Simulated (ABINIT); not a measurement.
# Be3N2 (P6_3/mmc): G0W0 with ABINIT, start to end, part 3 of 3

How does a plane-wave GW calculation on Be3N2 (P6_3/mmc) run from the first input to the gap?

ABINIT 10.8.3; PBEsol and many-body steps on it, plane waves. Known limits of the many-body steps: not at the basis limit.

So far. Step 3 (Bands along the symmetry lines): The gap is 3.248 eV, −0.163 eV from the run before at this level. Step 4 (Empty states on the mesh, 6×6×2 mesh, 513 bands): On this mesh the gap is 3.248 eV.

## Step 5: Screening, 6×6×2 mesh, 467 bands, screening to 274.8 eV

The RPA dielectric matrix is built and inverted for each q.

This step: RPA screening on PBEsol, plane waves, norm-conserving pseudopotentials.

Contents of run.abi:

```
acell 3*1.0 Angstrom
rprim 
  2.841679226310 0.000000000023 0.000000000000
  -1.420839613175 2.460966399380 0.000000000000
  0.000000000000 0.000000000000 9.746841010000
ntypat 2
znucl 4 7
natom 10
typat 1 1 1 1 1 1 2 2 2 2
xred 
  0.333333333333 0.666666666667 0.078485970000
  0.666666666667 0.333333333333 0.578485970000
  0.666666666667 0.333333333333 0.921514030000
  0.333333333333 0.666666666667 0.421514030000
  0.000000000000 0.000000000000 0.250000000000
  0.000000000000 0.000000000000 0.750000000000
  0.000000000000 0.000000000000 0.000000000000
  0.000000000000 0.000000000000 0.500000000000
  0.333333333333 0.666666666667 0.250000000000
  0.666666666667 0.333333333333 0.750000000000
pp_dirpath "pseudos"
pseudos "Be.upf, N.upf"
ecut 38
ngkpt 6 6 2
nshiftk 1
shiftk 0 0 0
kptopt 1
chksymbreak 0
istwfk *1
occopt 1
irdwfk 1
optdriver 3
nband 467
ecuteps 10.1
inclvkb 2
awtr 1
symchi 1
indata_prefix "in"
outdata_prefix "out"
tmpdata_prefix "tmp"
```

The run is started by

```sh
OMP_NUM_THREADS=1 mpirun -n 4 abinit run.abi > log
```

Numbers of over 12 decimals in the logs are rounded to 6 here.

Log:

```text
.Version 10.8.3 of ABINIT. v10.8.2 released Aug 2026.

 Symmetries : space group P6_3/m m c (#194); Bravais hP (primitive hexag.)
[... echo of the input left out ...]
== DATASET  1 ==================================================================
-   mpi_nproc: 4, omp_nthreads: 1 (-1 if OMP is not activated)

--- !DatasetInfo
iteration_state: {dtset: 1, }
dimensions: {natom: 10, nkpt: 14, mband: 467, nsppol: 1, nspinor: 1, nspden: 1, mpw: 5176, }
cutoff_energies: {ecut:  38.0, pawecutdg:  -1.0, }
electrons: {nelect:   4.40000000E+01, charge:   0.00000000E+00, occopt:   1.00000000E+00, tsmear:   1.00000000E-02, }

 SCREENING: Calculation of the susceptibility and dielectric matrices

 Based on a program developped by R.W. Godby, V. Olevano, G. Onida, and L. Reining.
 Incorporated in ABINIT by V. Olevano, G.-M. Rignanese, and M. Torrent.
.Using double precision arithmetic ; gwpc =  8

[... cell and pseudopotentials left out ...]
--------------------------------------------------------------------------------

 ==== K-mesh for the wavefunctions ====
 Number of points in the irreducible wedge :    14
[... list of points left out ...]
 Together with 24 symmetry operations and time-reversal symmetry
 yields    72 points in the full Brillouin Zone.

 ==== Q-mesh for the screening function ====
 Number of points in the irreducible wedge :    14
[... list of points left out ...]
 Together with 24 symmetry operations and time-reversal symmetry
 yields    72 points in the full Brillouin Zone.

 setmesh: FFT mesh size selected  =    20x   20x   80
          total number of points  =        32000

 vcoul_init : cutoff-mode = AUXILIARY_FUNCTION
 q-points for optical limit:   1
     1)      0.000010    0.000020    0.000030

- screening: taking advantage of time-reversal symmetry
- Maximum band index for partially occupied states nbvw = 22
- Remaining bands to be divided among processors   nbcw = 445
- Number of bands treated by each node ~111

 Number of electrons calculated from density =   44.0000; Expected =   44.0000
 average of density, n =  0.095656
 r_s =    1.3564
 omega_plasma =   29.8340 [eV]

 calculating chi0 at frequencies [eV] :
  1    0.000000E+00    0.000000E+00
  2    0.000000E+00    2.983399E+01

--------------------------------------------------------------------------------
  q-point number  1        q = ( 0.000000, 0.000000, 0.000000) [r.l.u.]
--------------------------------------------------------------------------------
[... chi0 elements left out ...]
 For q-point:  0.000010 0.000020 0.000030
  dielectric constant =   4.4217
  dielectric constant without local fields =   4.8118

  Average fulfillment of the sum rule on Im[epsilon] for q-point    1 :     96.94  [%]
[... wings left out ...]
  q-point number  2        q = ( 0.166667, 0.000000, 0.000000) [r.l.u.]
--------------------------------------------------------------------------------
[... chi0 elements left out ...]
  Average fulfillment of the sum rule on Im[epsilon] for q-point    2 :     98.15  [%]

 [... 12 further q-points ...]
```

Wall time 35 min (4 MPI ranks of Arm Neoverse V1, shared host); peak memory 4.8 GiB; 2.4 h of CPU time.

Numbers from this step:

| Item | Value |
| --- | --- |
| ε∞ with local fields, on this mesh, along the program's q direction | 4.422 |
| the same without local fields | 4.812 |
| plasma frequency | 29.83 eV |
| plane waves in the screening matrix | 687 |

Local fields lower ε∞ by 8 %.

## Step 6: Self-energy, 6×6×2 mesh, 467 bands, screening to 274.8 eV

The self-energy is evaluated for the states that the input lists, and the levels follow from it, in one-shot runs by the linearised quasiparticle equation.

This step: G0W0 on PBEsol, plane waves, norm-conserving pseudopotentials.

run.abi: that of step 5 with these lines changed.

```diff
@@ -31,8 +31,21 @@
 irdwfk 1
-optdriver 3
+optdriver 4
 nband 467
+gwcalctyp 0
+ecutsigx 38
+symsigma 1
+nkptgw 4
+kptgw 
+  0.0000000000 0.0000000000 0.0000000000
+  0.5000000000 0.0000000000 0.0000000000
+  0.0000000000 0.0000000000 0.5000000000
+  0.5000000000 0.0000000000 0.5000000000
+bdgw 
+  21 24
+  21 24
+  19 24
+  21 24
 ecuteps 10.1
-inclvkb 2
-awtr 1
-symchi 1
+irdscr 1
+ppmodel 1
 indata_prefix "in"
```

Log:

```text
.Version 10.8.3 of ABINIT. v10.8.2 released Aug 2026.

 Symmetries : space group P6_3/m m c (#194); Bravais hP (primitive hexag.)
[... echo of the input left out ...]
== DATASET  1 ==================================================================
-   mpi_nproc: 4, omp_nthreads: 1 (-1 if OMP is not activated)

--- !DatasetInfo
iteration_state: {dtset: 1, }
dimensions: {natom: 10, nkpt: 14, mband: 467, nsppol: 1, nspinor: 1, nspden: 1, mpw: 5176, }
cutoff_energies: {ecut:  38.0, pawecutdg:  -1.0, }
electrons: {nelect:   4.40000000E+01, charge:   0.00000000E+00, occopt:   1.00000000E+00, tsmear:   1.00000000E-02, }

 SIGMA: Calculation of the GW corrections

 Based on a program developped by R.W. Godby, V. Olevano, G. Onida, and L. Reining.
 Incorporated in ABINIT by V. Olevano, G.-M. Rignanese, and M. Torrent.
.Using double precision arithmetic ; gwpc =  8

[... cell and pseudopotentials left out ...]
--------------------------------------------------------------------------------

 ==== K-mesh for the wavefunctions ====
 Number of points in the irreducible wedge :    14
[... list of points left out ...]
 Together with 24 symmetry operations and time-reversal symmetry
 yields    72 points in the full Brillouin Zone.

 ==== Q-mesh for screening function ====
 Number of points in the irreducible wedge :    14
[... list of points left out ...]
 Together with 24 symmetry operations and time-reversal symmetry
 yields    72 points in the full Brillouin Zone.

 vcoul_init : cutoff-mode = AUXILIARY_FUNCTION
 q-points for optical limit:   1
     1)      0.000010    0.000020    0.000030
 setmesh: FFT mesh size selected  =    25x   25x  108
          total number of points  =        67500

 Number of electrons calculated from density =   44.0000; Expected =   44.0000
 average of density, n =  0.095656
 r_s =    1.3564
 omega_plasma =   29.8340 [eV]

 === KS Band Gaps ===
  >>>> For spin  1
   Minimum direct gap =   4.6453 [eV], located at k-point      :   0.5000  0.0000  0.0000
   Fundamental gap    =   3.2476 [eV], Top of valence bands at :   0.0000  0.0000  0.0000
                                       Bottom of conduction at :   0.5000  0.0000  0.0000
 SIGMA fundamental parameters:
 PLASMON POLE MODEL  1
 number of plane-waves for SigmaX                 5169
 number of plane-waves for SigmaC and W            687
 number of plane-waves for wavefunctions          5169
 number of bands                                   467
 number of independent spin polarizations            1
 number of spinorial components                      1
 number of k-points in IBZ                          14
 number of q-points in IBZ                          14
 number of symmetry operations                      24
 number of k-points in BZ                           72
 number of q-points in BZ                           72
 number of frequencies for dSigma/dE                 9
 frequency step for dSigma/dE [eV]                0.25
 number of omega for Sigma on real axis              0
 max omega for Sigma on real axis  [eV]           0.00
 zcut for avoiding poles [eV]                     0.10

 EPSILON^-1 parameters (SCR file):
 dimension of the eps^-1 matrix on file            687
 dimension of the eps^-1 matrix used               687
 number of plane-waves for wavefunctions          5169
 number of bands                                   467
 number of q-points in IBZ                          14
 number of frequencies                               2
 number of real frequencies                          1
 number of imag frequencies                          1

 matrix elements of self-energy operator (all in [eV])

 Perturbative Calculation

--- !SelfEnergy_ee
iteration_state: {dtset: 1, }
kpoint     : [   0.000,    0.000,    0.000, ]
spin       : 1
KS_gap     :    6.089
QP_gap     :    7.776
Delta_QP_KS:    1.687
data: !SigmaeeData |
     Band     E0 <VxcDFT>   SigX SigC(E0)      Z dSigC/dE  Sig(E)    E-E0       E
       21   5.713 -17.572 -21.452   2.664   0.806  -0.241 -18.553  -0.981   4.733
       22   5.713 -17.572 -21.452   2.664   0.806  -0.241 -18.553  -0.981   4.733
       23  11.803 -13.767  -8.238  -4.671   0.824  -0.214 -13.060   0.706  12.509
       24  12.792 -14.110  -8.044  -5.027   0.819  -0.221 -13.259   0.851  13.642

--- !SelfEnergy_ee
iteration_state: {dtset: 1, }
kpoint     : [   0.500,    0.000,    0.000, ]
spin       : 1
KS_gap     :    4.645
QP_gap     :    6.382
Delta_QP_KS:    1.736
data: !SigmaeeData |
     Band     E0 <VxcDFT>   SigX SigC(E0)      Z dSigC/dE  Sig(E)    E-E0       E
       21   4.268 -16.322 -20.326   2.754   0.801  -0.248 -17.324  -1.002   3.266
       22   4.316 -16.786 -21.088   2.937   0.804  -0.244 -17.883  -1.097   3.219
       23   8.961 -11.364  -6.604  -4.002   0.844  -0.185 -10.724   0.640   9.601
       24  10.762 -11.648  -6.494  -4.295   0.842  -0.188 -10.925   0.723  11.485

--- !SelfEnergy_ee
iteration_state: {dtset: 1, }
kpoint     : [   0.000,    0.000,    0.500, ]
spin       : 1
KS_gap     :    6.933
QP_gap     :    8.743
Delta_QP_KS:    1.810
data: !SigmaeeData |
     Band     E0 <VxcDFT>   SigX SigC(E0)      Z dSigC/dE  Sig(E)    E-E0       E
       19   5.523 -17.395 -21.347   2.704   0.806  -0.241 -18.401  -1.006   4.517
       20   5.523 -17.395 -21.347   2.704   0.806  -0.241 -18.401  -1.006   4.517
[...]
24  12.456 -14.317  -8.450  -4.883   0.817  -0.224 -13.513   0.804  13.260

--- !SelfEnergy_ee
iteration_state: {dtset: 1, }
kpoint     : [   0.500,    0.000,    0.500, ]
spin       : 1
KS_gap     :    6.152
QP_gap     :    7.987
Delta_QP_KS:    1.835
data: !SigmaeeData |
     Band     E0 <VxcDFT>   SigX SigC(E0)      Z dSigC/dE  Sig(E)    E-E0       E
       21   3.976 -16.499 -20.918   3.006   0.804  -0.244 -17.635  -1.136   2.840
       22   3.976 -16.499 -20.918   3.006   0.804  -0.244 -17.635  -1.136   2.840
       23  10.127 -12.231  -7.320  -4.077   0.837  -0.194 -11.532   0.699  10.826
       24  10.127 -12.231  -7.320  -4.077   0.837  -0.194 -11.532   0.699  10.826

== END DATASET(S) ==============================================================
================================================================================

 -outvars: echo values of variables after computation  --------
           etotal      0.0000000000E+00
            nband         467
             nkpt          14
          spgroup         194
 [... the other variables as echoed above ...]

 Calculation completed.
```

Wall time 15 min (4 MPI ranks); peak memory 5.7 GiB.

Numbers from this step:

| Quantity | Value |
| --- | --- |
| G0W0 gap on the mesh | 4.868 eV |
| starting gap on the mesh | 3.248 eV |
| k of the valence top | 0, 0, 0 |
| k of the conduction bottom | 0.5, 0, 0 |
| Z at the valence top | 0.806 |
| Z at the conduction bottom | 0.844 |
| least direct G0W0 gap on the computed points | 6.335 eV |

The gap on the mesh goes from 3.25 eV to 4.87 eV, a correction of +1.62 eV. The start differs from the 3.41 eV found before because the two sample other k points.

Limits: finite bands, cutoff and mesh. v1 is the top filled band, c1 the lowest empty one. The levels before and after the correction (eV, zero at the valence-band top of each column):

```
           conduction bottom  valence top
Kohn-Sham               3.25         0.00
     G0W0               4.87         0.00
```

```
                  level  energy (eV)
Kohn-Sham       Γ v2-v1        0.000
Kohn-Sham          Γ c1        6.089
Kohn-Sham          Γ c2        7.079
Kohn-Sham  (0.5 0 0) v2       -1.445
Kohn-Sham  (0.5 0 0) v1       -1.398
Kohn-Sham  (0.5 0 0) c1        3.248
Kohn-Sham  (0.5 0 0) c2        5.049
     G0W0       Γ v2-v1        0.000
     G0W0          Γ c1        7.776
     G0W0          Γ c2        8.909
     G0W0  (0.5 0 0) v2       -1.467
     G0W0  (0.5 0 0) v1       -1.514
     G0W0  (0.5 0 0) c1        4.868
     G0W0  (0.5 0 0) c2        6.752
```

## Step 7: Where the time went

Times are wall times on 4 MPI ranks of Arm Neoverse V1, shared host, good to a factor of about two.

```
                          step    time  share  memory (GiB)
                  ground state    38 s    1 %          0.37
bands along the symmetry lines    28 s    1 %          0.37
      empty states on the mesh  14 min   22 %          0.89
                     screening  35 min   54 %           4.8
                   self-energy  15 min   22 %           5.7
```

## Step 8: Summary of results

```
PBEsol gap           : 3.25 eV, indirect
G0W0 gap on the mesh : 4.87 eV
GW settings          : 6×6×2 mesh, 467 bands, screening to 274.8 eV, Godby-Needs plasmon pole
known limits         : not at the basis limit
```

In words: G0W0 moves the gap on the mesh from 3.25 eV to 4.87 eV (+1.62 eV), with Z of 0.81 and 0.84 at the edges. Local fields lower the RPA ε∞ on this mesh from 4.81 to 4.42. The dearest step here is «screening». Bands and cutoff are finite, so the gap is not at the basis limit. The miss can reach some tenths of an eV and take either sign; the mesh is an error of its own.

[Paths, hosts, dates, memory and timing lines, banners, echoed tables and standing remarks are left out of the program output.]

[Logs are printed without paths, hosts, clocks, repeated set-up lines and the standing remarks that a program may print on its own settings, such as how far it seeks lower states.]

[Runs of the session that timed out or met a known fault of the program may be left out.]

[Hosts, paths, dates, database ids (printed as entryN), source tags and the programs' standing remarks are cut or masked in the printed files.]

[G0W0 gaps are taken among the corrected bands and points alone; a level outside them can change the order at an edge.]

[Where the unnamed code stands beside ABINIT at settings called matched, ABINIT's density can come from a denser mesh and the files from another edition; pairs whose starting gaps differed by over 0.03 eV were left out, so agreement reads better than it is.]
